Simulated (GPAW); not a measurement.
Consider Cu2S (C2/c).

```xyz
6
Lattice="2.0008 -3.3863 0.0000 2.0008 3.3863 0.0000 -0.2822 0.0000 7.1682" Properties=species:S:1:pos:R:3 pbc="T T T"
Cu    1.9303    3.2665    1.7921
Cu    1.7892   -3.2665    5.3762
Cu    1.0004    1.6932    0.0000
Cu    0.8593   -1.6932    3.5841
S     1.9303    0.9028    1.7921
S     1.7892   -0.9028    5.3762
```

Absorber: atom 1, with 2 S at 2.25 Å and 1 S at 2.36 Å (distorted trigonal planar, site symmetry 2). Method: GPAW, LDA, excited-electron core hole (neutral cell), 18-atom cell with 6.8 Å between holes, 3×3×3 k points, dipole transitions, Gaussian full width 1.55 eV up to 4 eV, rising linearly to 3.5 eV at 25 eV.

**Question.** Where do the maxima of the Cu K edge fall?

Main maxima up to 30 eV above the zero (height): 7.0 eV (1.35), 10.0 eV (1.22), 15.6 eV (1.11), 19.6 eV (1.13) and 26.8 eV (1.16). A K edge sees empty p states on the absorber. The total-energy difference is 8991.96 eV. One term is added: -29.79 eV, since the hole is spin-paired here and a spin-polarised one costs that much less in the free atom (computed apart). The photon energy is then 8962.17 eV. The tabulated edge of the element is 8979 eV. The functional leaves an error in such absolute values: in the free atom LDA prices this hole 18.3 eV below PBE (computed apart), and PBE is itself good to a few eV.

The Cu K spectrum (energy from the lowest empty level; intensity scaled to a mean of 1 over the first 20 eV; polarised curves are means over the symmetry-equivalent atoms):

```csv
E (eV),isotropic,ε ∥ x,ε ∥ y,ε ∥ z
-2.00,0.00,0.00,0.00,0.00
-1.25,0.02,0.00,0.01,0.06
-0.50,0.15,0.03,0.05,0.38
0.25,0.38,0.12,0.18,0.83
1.00,0.48,0.27,0.35,0.83
1.75,0.55,0.40,0.52,0.72
2.50,0.66,0.50,0.70,0.79
3.25,0.73,0.62,0.80,0.77
4.00,0.73,0.71,0.77,0.70
4.75,0.83,0.85,0.86,0.79
5.50,1.02,1.00,0.93,1.13
6.25,1.24,1.19,1.13,1.40
7.00,1.35,1.33,1.42,1.32
7.75,1.21,1.24,1.38,1.02
8.50,1.10,1.18,1.24,0.88
9.25,1.16,1.29,1.25,0.95
10.00,1.22,1.37,1.27,1.01
10.75,1.17,1.29,1.23,0.99
11.50,1.09,1.14,1.14,0.98
12.25,1.06,1.05,1.10,1.03
13.00,1.06,1.01,1.08,1.10
13.75,1.06,0.96,1.03,1.20
14.50,1.08,0.91,0.99,1.35
15.25,1.11,0.89,1.01,1.43
16.00,1.11,0.90,1.03,1.38
16.75,1.07,0.94,1.03,1.24
17.50,1.05,1.00,1.04,1.11
18.25,1.07,1.08,1.10,1.03
19.00,1.11,1.16,1.17,1.00
19.75,1.13,1.20,1.20,0.98
20.50,1.10,1.17,1.17,0.97
21.25,1.06,1.10,1.13,0.95
22.00,1.02,1.04,1.08,0.92
22.75,0.98,1.03,1.04,0.88
23.50,0.98,1.08,1.02,0.84
24.25,1.01,1.16,1.04,0.83
25.00,1.07,1.26,1.09,0.86
25.75,1.13,1.34,1.14,0.90
26.50,1.16,1.36,1.18,0.94
27.25,1.15,1.33,1.18,0.95
28.00,1.11,1.24,1.15,0.93
28.75,1.04,1.15,1.09,0.89
29.50,0.99,1.08,1.02,0.88
30.25,0.96,1.04,0.96,0.89
31.00,0.95,1.03,0.91,0.91
```

The script folds with a Gaussian, whereas the core hole's own line is a Lorentzian, so the onset is too steep and the first peak too high. The unit cell's mesh shows no gap over 0.35 eV. That is right for a metallic compound; for a small-gap or correlated insulator it would be the fault of the functional or of the assumed magnetic order, and the hole would be screened too well. The crystal has 2 inequivalent Cu sites and not all are shown here, while a measurement adds them all. The mesh is coarse (0.40 Å⁻¹ between points), so small maxima may be mesh ripples. The structure is a computed Materials Project entry and may be a hypothetical form.

Run times and hardware (GPAW, LDA, Cu2S, cutoff 430 eV), all on 4 MPI ranks of Intel Xeon 6975P-C (Granite Rapids), shared host:

| run | atoms | k-mesh | spectrum's k-mesh | empty bands | core hole | wall time |
| --- | --- | --- | --- | --- | --- | --- |
| SCF | 6 | 7×7×4 | – | – | – | 23 s |
| core-level spectrum | 18 | 3×3×3 | 3×3×3 | 176 | XCH | 2.1 min |

[Banner, clock and machine lines of the logs are left out without a mark of their own.]

[Logs are printed without paths, hosts, clocks, repeated set-up lines and the standing remarks that a program may print on its own settings, such as how far it seeks lower states.]

[Hosts, paths, dates, database ids (printed as entryN), source tags and the programs' standing remarks are cut or masked in the printed files.]

[Lists of maxima count a maximum above −3 eV only where it reaches 4 % of the highest in the window and stands out from its surroundings by 2 % of it (1.5 % where it reaches 55 %); shoulders and weaker maxima are passed over, and of the rest the first, up to two pre-edge ones and the few strongest are named.]
